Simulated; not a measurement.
**GaN (F-43m) under uniaxial strain along [110]**

Aim: how do the optical modes of GaN (F-43m) shift and split under this strain?

Main program and level: unnamed code; DFT PBE, scalar-relativistic, plane waves, PAW; PAW set soft_1.

This is a report of a sequence of runs, with most program output left out.

## Step 1: Set-up

It takes space group F-43m (No. 216, cubic). Conventional cell: a = 4.507 Å, b = 4.507 Å, c = 4.507 Å, α = 90.00°, β = 90.00°, γ = 90.00°. Nearest to N lie 4 Ga at 1.95 Å. Nearest to Ga lie 4 N at 1.95 Å. Farther neighbours and most contacts between anions are not listed.

## Step 2: Bringing the structure to rest

Harmonic phonons are second derivatives at a point where the forces vanish, and they are wanted at zero stress, so atoms and cell are relaxed first.

The input, input.yaml:

```yaml
crystal:
  lattice:
    - [0.0, 2.2535006075, 2.2535006075]
    - [2.2535006075, 0.0, 2.2535006075]
    - [2.2535006075, 2.2535006075, 0.0]
  atoms:
    - { symbol: "N", position: [0.25, 0.25, 0.25] }
    - { symbol: Ga, position: [0.0, 0.0, 0.0] }
kpoints:
  mp_grid: { grid: [10, 10, 10] }
hamiltonian:
  xc: pbe
  pseudopotentials: { kind: paw, paw: { folder: soft_1 } }
scf:
  occupations: { method: gaussian, width: 0.02 }
output:
  forces: true
  stress: true
  eigenvalues: true
  write_density: true
  write_potential: true
  elf: true
  volumetric_format: npy
relax:
  adjacent_minimum: "off"
  f_tol: 0.005
  max_steps: 80
  cell: { stress_tol: 0.05 }
```

Run with:

```
$ dft run input.yaml --threads 4 --pin off --max-ram 10240MiB --backend cpu --events-out ev --progress --plain --runs-dir out
```

Run time: 3.8 s. Hardware: 4 threads of Intel Xeon Platinum 8375C at 2.90GHz (Ice Lake), shared host; peak memory 0.39 GiB.

Relaxation path:

```
step  energy less that of the first step (eV)  largest force component (eV/Å)  pressure (GPa)  volume (Å³)
   1                                   0.0000                          0.0000            5.06        22.89
   2                                  -0.0074                          0.0000            2.03        23.26
   3                                  -0.0086                          0.0000            0.09        23.51
   4                                  -0.0086                          0.0000            0.00        23.52
  5*                                  -0.0099                          0.0000            0.08        23.52
   6                                  -0.0099                          0.0000            0.00        23.53
  7*                                  -0.0099                          0.0000            0.00        23.53
```

Relaxation steps marked * repeat the geometry before them on a plane-wave basis chosen anew for their cell, so energy and pressure can jump there.

The run keeps the 24 symmetry operations that it works with, so distortions that break them were not tested.

```
conventional cell, symmetrised  before  after  change
                         a (Å)   4.507  4.549  +0.9 %
                         b (Å)   4.507  4.549  +0.9 %
                         c (Å)   4.507  4.549  +0.9 %
              volume (Å³/atom)   11.44  11.77  +2.8 %
```

Final coordinates:

```
N Ga
1.0
     0.00000    2.27441    2.27441
     2.27441    0.00000    2.27441
     2.27441    2.27441    0.00000
N Ga
1 1
Direct
  0.25000 0.25000 0.25000
  0.00000 0.00000 0.00000
```

This step gave:

- pressure: 0.001647 GPa
- gap on the k-mesh: 1.541 eV
- volume per atom: 11.77 Å³

Valence density in the ac plane of a cell with a along [110], b along [-110] and c along [001] of the cube at fractional y = 0.500, with atoms of N and Ga within 0.2 Å of it. It is the smooth field of the valence electrons, not physical close to the nuclei.

Ten steps, logarithmic in the rise over the least value, from '_' (0 e/Å³) to '@' (33 e/Å³), each cell a mean:
```
____________________________________
____________________________________
____________________________________
______........__________........____
____..==**++::________..==**++::____
__..::##@@%%==..____..::##@@%%==..__
::::::**%%##--::::::::::**%%##--::::
==--::::==--::--====--::::==--::--==
++==::......::--++++==::......::--++
++==::______..--==++==::______..--==
--::..________..----::..________..--
....____________......____________..
```
Columns run along a (6.4 Å), rows up along c (4.5 Å), edges of the conventional cell, whose origin can differ from the input's. Atoms in or near the plane, at fractional coordinates: N at (0.50, 0.25), N at (0.00, 0.25), Ga at (0.75, 0.50), Ga at (0.25, 0.50).

Electrostatic potential energy in the ac plane of a cell with a along [110], b along [-110] and c along [001] of the cube at fractional y = 0.500, with atoms of N and Ga within 0.2 Å of it. With pseudopotentials it is smooth inside the atoms' cores, unlike the true potential.

Values in eV, 7 rows by 16 columns, each cell a mean:
```
 12  12  13  13  13  13  12  12  12  12  13  13  13  13  12  12
 12  11  10   8   8  10  11  12  12  11  10   8   8  10  11  12
 11   8   2  15  19   6   5  11  11   8   2  15  19   6   5  11
 10   5   8  38  41  22   2   9  10   5   8  38  41  22   2   9
-24  -8   3   7   9   4   0 -19 -24  -8   3   7   9   4   0 -19
-32 -13  10  11  11  11   0 -27 -32 -13  10  11  11  11   0 -27
  7  11  13  14  14  13  12   8   7  11  13  14  14  13  12   8
```
Columns run along a (6.4 Å; values clipped at the 3rd and 97th percentile), rows up along c (4.5 Å), edges of the conventional cell, whose origin can differ from the input's. Atoms in or near the plane, at fractional coordinates: N at (0.50, 0.25), N at (0.00, 0.25), Ga at (0.75, 0.50), Ga at (0.25, 0.50).

ELF in the ac plane of a cell with a along [110], b along [-110] and c along [001] of the cube at fractional y = 0.500, with atoms of N and Ga within 0.2 Å of it. It is the smooth field of the valence electrons, not physical close to the nuclei.

Ten even steps from '0' (0.02) to '9' (0.79), each cell a mean:
```
210000012210000012
000000000000000000
000111100000111100
001222210001222210
112101211112101211
432000123432000123
873100258873100258
896211499896211499
389422695389422695
588412697588412697
986200479986200479
752000146752000146
```
Columns run along a (6.4 Å), rows up along c (4.5 Å), edges of the conventional cell, whose origin can differ from the input's. Atoms in or near the plane, at fractional coordinates: N at (0.50, 0.25), N at (0.00, 0.25), Ga at (0.75, 0.50), Ga at (0.25, 0.50).

In this step the volume went from 11.44 to 11.77 Å³/atom.

## Step 3: Tight relaxation

A first tight relaxation and response on 12×12×12 k points, not shown, drew a warning on the mesh, so the tight relaxation is repeated on 16×16×16 points.

The input, input.yaml:

```yaml
crystal:
  lattice:
    - [0.0, 2.2744141174, 2.2744141174]
    - [2.2744141174, 0.0, 2.2744141174]
    - [2.2744141174, 2.2744141174, 0.0]
  atoms:
    - { symbol: "N", position: [0.25, 0.25, 0.25] }
    - { symbol: Ga, position: [0.0, 0.0, 0.0] }
kpoints:
  mp_grid: { grid: [16, 16, 16] }
hamiltonian:
  xc: pbe
  pseudopotentials: { kind: paw, paw: { folder: soft_1 } }
scf:
  occupations: { method: fixed }
output:
  forces: true
  stress: true
  eigenvalues: true
relax:
  adjacent_minimum: "off"
  f_tol: 0.001
  max_steps: 60
  cell: { stress_tol: 0.01 }
```

Elapsed: 2.3 s, on 4 threads; peak memory 0.44 GiB.

Little changed from the start: no atom moved by 0.005 Å and no cell edge by 0.1 %.

Numbers from this step:

```
pressure : 0.006136 GPa
```

The forces vanish by symmetry and the pressure is 0.006 GPa, within the tolerances set. The cell now holds 11.77 Å³/atom.

## Step 4: Zone-centre response at rest

The modes at rest are the reference of the series, and the response to a field gives the dielectric tensor and the Born charges.

input.yaml: that of step 3 with these lines changed.

```diff
@@ -16,9 +16,6 @@
 output:
-  forces: true
-  stress: true
   eigenvalues: true
-relax:
-  adjacent_minimum: "off"
-  f_tol: 0.001
-  max_steps: 60
-  cell: { stress_tol: 0.01 }
+phonons:
+  method: dfpt
+  dielectric: true
+  rigid_motions: translations
```

It took 28 s on 4 threads; peak memory 1.1 GiB.

Numbers from this step:

* sum-rule residual before enforcement: 2.73e-5 eV/Å²
* miss of the charge sum rule: 4.92e-5 e
* estimated error of the dielectric tensor: 0.01615
* estimated error of the Born charges: 0.01347 e
* point group: -43m
* highest optical mode at the zone centre (no LO-TO term): 516.0 cm⁻¹
* lowest optical zone-centre mode: 516.0 cm⁻¹
* mean high-frequency dielectric constant: 6.145
* largest Born charge (third of the trace): -2.685 e
* mean static dielectric constant: 11.00
* top of the zone-centre spectrum with the field: 690.4 cm⁻¹

Without the LO-TO term. Patterns of degenerate modes are one choice out of their space. The modes at Γ (shares of kinetic energy by element, %):

```
mode  frequency (cm⁻¹)  symmetry  N %  Ga %
   1               0.0  acoustic   17    83
   2               0.0  acoustic   17    83
   3               0.0  acoustic   17    83
   4             516.0        T2   83    17
   5             516.0        T2   83    17
   6             516.0        T2   83    17
```

Displacements in mode 4 (516.0 cm⁻¹), the largest set to 1:
```
N1   0.00 -0.91  1.00
Ga2  0.00  0.18 -0.20
```

Optical modes at the zone centre, without and with the macroscopic field of the longitudinal modes; each column is sorted by frequency, so a row need not hold one and the same mode. Modes with and without the field, by row:

```
rank among optical modes  no field (cm⁻¹)  q along (1, 0, 0) (cm⁻¹)
                       1              516                       516
                       2              516                       516
                       3              516                     690.4
```

Born charge (rows field, columns displacement) (e), principal values of the symmetric part by kind of site:

```
atom  atoms with these values    low  middle   high   mean
  N1                        1  -2.69   -2.69  -2.69  -2.69
 Ga2                        1   2.69    2.69   2.69   2.69
```

In full for N1:

```
-2.69  0.00  0.00
 0.00 -2.69  0.00
 0.00  0.00 -2.69
```

High-frequency dielectric tensor:

```
6.14 0.00 0.00
0.00 6.14 0.00
0.00 0.00 6.14
```

Static dielectric tensor (ions relaxed, fixed cell):

```
11.00  0.00  0.00
 0.00 11.00  0.00
 0.00  0.00 11.00
```

Transverse modes. Infrared lines, with heights relative to the strongest:

```
position (cm⁻¹)  label  relative intensity
            516     T2                 100
```

Before it was imposed, the acoustic sum rule was missed by 2.7e-5 eV/Å² and the charge sum rule by 4.9e-5 e. Small misses are needed for a sound result but don't prove that mesh and cutoff are converged. The lowest optical mode is real, 516 cm⁻¹.

## Step 5: Relaxation of a member: uniaxial strain of +4 % along [110]

The cell takes a uniaxial strain of +4 % along [110]. The strained length and the angles are held, while the rest of the cell and the atoms relax.

input.yaml, the sections that differ from step 4:

```yaml
crystal:
  lattice:
    - [0.042647175, 2.3227435072, 2.2354851839]
    - [2.3227435072, 0.042647175, 2.2354851839]
    - [2.3653906822, 2.3653906822, 0.0]
  atoms:
    - { symbol: "N", position: [0.248220823, 0.248220823, 0.251779177] }
    - { symbol: Ga, position: [0.001779177, 0.001779177, -0.001779177] }
  conventional_axes: [[0, 0, 1], [1, -1, 0], [1, 1, -1]]
output:
  forces: true
  stress: true
  eigenvalues: true
relax:
  adjacent_minimum: "off"
  f_tol: 0.001
  max_steps: 60
  cell: { stress_tol: 0.01, fix: [a, angles] }
# kpoints, hamiltonian, scf: as in step 4
# phonons: removed
```

It took 21 s on 4 threads; peak memory 0.63 GiB.

Step by step:

```
step  energy less that of the first step (eV)  largest force component (eV/Å)  pressure (GPa)  volume (Å³)
   1                                   0.0000                          0.0479           -3.96        24.11
   2                                  -0.0006                          0.0350           -3.49        24.04
   3                                  -0.0008                          0.0104           -3.21        23.99
   4                                  -0.0008                          0.0002           -3.24        23.99
  5*                                  -0.0006                          0.0001           -3.25        23.99
   6                                  -0.0006                          0.0000           -3.24        23.99
  7*                                  -0.0006                          0.0000           -3.24        23.99
```

Relaxation steps marked * repeat the geometry before them on a plane-wave basis chosen anew for their cell, so energy and pressure can jump there.

The run keeps the 4 symmetry operations that it works with, so distortions that break them were not tested.

```
conventional cell, symmetrised  before  after  change
                         a (Å)   3.225  3.227  +0.1 %
                         b (Å)   3.345  3.345  +0.0 %
                         c (Å)   4.471  4.444  -0.6 %
              volume (Å³/atom)   12.06  12.00  -0.5 %
```

The relaxed structure:

```xyz
2
Lattice="0.0416 2.3238 2.2221 2.3238 0.0416 2.2221 2.3654 2.3654 0.0000" Properties=species:S:1:pos:R:3 pbc="T T T"
N     1.1827    1.1827    1.1008
Ga    0.0000    0.0000    0.0103
```

This step gave:

- pressure: -3.241 GPa
- gap on the k-mesh: 1.273 eV
- volume per atom: 12.00 Å³

The largest force component left is 0.031 meV/Å.

## Step 6: Modes of this member: uniaxial strain of +4 % along [110]

The zone-centre modes follow for uniaxial strain of +4 % along [110].

input.yaml, the sections that differ from step 5:

```yaml
crystal:
  lattice:
    - [0.041627117, 2.3237635652, 2.222076598]
    - [2.3237635652, 0.041627117, 2.222076598]
    - [2.3653906822, 2.3653906822, 0.0]
  atoms:
    - { symbol: "N", position: [0.2476872411, 0.2476872411, 0.2523127589] }
    - { symbol: Ga, position: [0.0023127589, 0.0023127589, -0.0023127589] }
output:
  eigenvalues: true
phonons:
  method: dfpt
# kpoints, hamiltonian, scf: as in step 5
# relax: removed
```

Run time: 25 s. Hardware: 4 threads; peak memory 1.3 GiB.

Numbers from this step:

```yaml
sum_rule_residual_before_enforcement: 1.24e-4 eV/Å²
point_group: mm2
highest_optical_mode_at_the_zone_centre_no_lo_to_term: 519.3 cm⁻¹
lowest_optical_zone_centre_mode: 484.6 cm⁻¹
```

Without the LO-TO term. Patterns of degenerate modes are one choice out of their space. Modes at Γ, with each element's share of the kinetic energy:

```
mode  frequency (cm⁻¹)  symmetry  N %  Ga %
   1               0.0  acoustic   17    83
   2               0.0  acoustic   17    83
   3               0.0  acoustic   17    83
   4             484.6        B2   83    17
   5             494.1        A1   83    17
   6             519.3        B1   83    17
```

Displacements in mode 4 (484.6 cm⁻¹), the largest set to 1:
```
N1   1.00  1.00  0.00
Ga2 -0.20 -0.20  0.00
```

Displacements in mode 6 (519.3 cm⁻¹), the largest set to 1:
```
N1   1.00 -1.00  0.00
Ga2 -0.20  0.20  0.00
```

Without the LO-TO term the lowest optical mode is real, 485 cm⁻¹, and the highest lies at 519.3 cm⁻¹.

## Step 7: A member of the series: uniaxial strain of -4 % along [110]

The cell takes a uniaxial strain of -4 % along [110]. The strained length and the angles are held, while the rest of the cell and the atoms relax.

input.yaml, the sections that differ from step 6:

```yaml
crystal:
  lattice:
    - [-0.0430986814, 2.226536234, 2.3114248593]
    - [2.226536234, -0.0430986814, 2.3114248593]
    - [2.1834375526, 2.1834375526, 0.0]
  atoms:
    - { symbol: "N", position: [0.2520385114, 0.2520385114, 0.2479614886] }
    - { symbol: Ga, position: [-0.0020385114, -0.0020385114, 0.0020385114] }
  conventional_axes: [[0, 0, 1], [1, -1, 0], [1, 1, -1]]
output:
  forces: true
  stress: true
  eigenvalues: true
relax:
  adjacent_minimum: "off"
  f_tol: 0.001
  max_steps: 60
  cell: { stress_tol: 0.01, fix: [a, angles] }
# kpoints, hamiltonian, scf: as in step 6
# phonons: removed
```

Wall time 21 s (4 threads); peak memory 0.63 GiB.

Step by step:

```
step  energy less that of the first step (eV)  largest force component (eV/Å)  pressure (GPa)  volume (Å³)
   1                                   0.0000                          0.0983            4.87        22.91
   2                                  -0.0005                          0.0688            4.28        22.97
   3                                  -0.0007                          0.0176            3.89        23.01
   4                                  -0.0007                          0.0009            3.91        23.01
  5*                                  -0.0009                          0.0009            3.92        23.01
   6                                  -0.0009                          0.0000            3.91        23.01
  7*                                  -0.0009                          0.0000            3.91        23.01
```

Relaxation steps marked * repeat the geometry before them on a plane-wave basis chosen anew for their cell, so energy and pressure can jump there.

Forces are held to the 4 operations that the run works with; a distortion that breaks them can't arise in this run.

```
conventional cell, symmetrised  before  after  change
                         a (Å)   3.088  3.088  -0.0 %
                         b (Å)   3.210  3.208  -0.1 %
                         c (Å)   4.623  4.647  +0.5 %
              volume (Å³/atom)   11.45  11.51  +0.5 %
```

Final coordinates:

```xyz
2
Lattice="-0.0424 2.2259 2.3233 2.2259 -0.0424 2.3233 2.1834 2.1834 0.0000" Properties=species:S:1:pos:R:3 pbc="T T T"
N     1.0917    1.0917    1.1745
Ga    0.0000    0.0000   -0.0129
```

Numbers from this step:

- pressure: 3.911 GPa
- gap on the k-mesh: 1.435 eV
- volume per atom: 11.51 Å³

The largest force component left is 0.014 meV/Å.

(Continued in part 2 of 2.)

[Logs are printed without paths, hosts, clocks, repeated set-up lines and the standing remarks that a program may print on its own settings, such as how far it seeks lower states.]

[Hosts, paths, dates, database ids (printed as entryN), source tags and the programs' standing remarks are cut or masked in the printed files.]
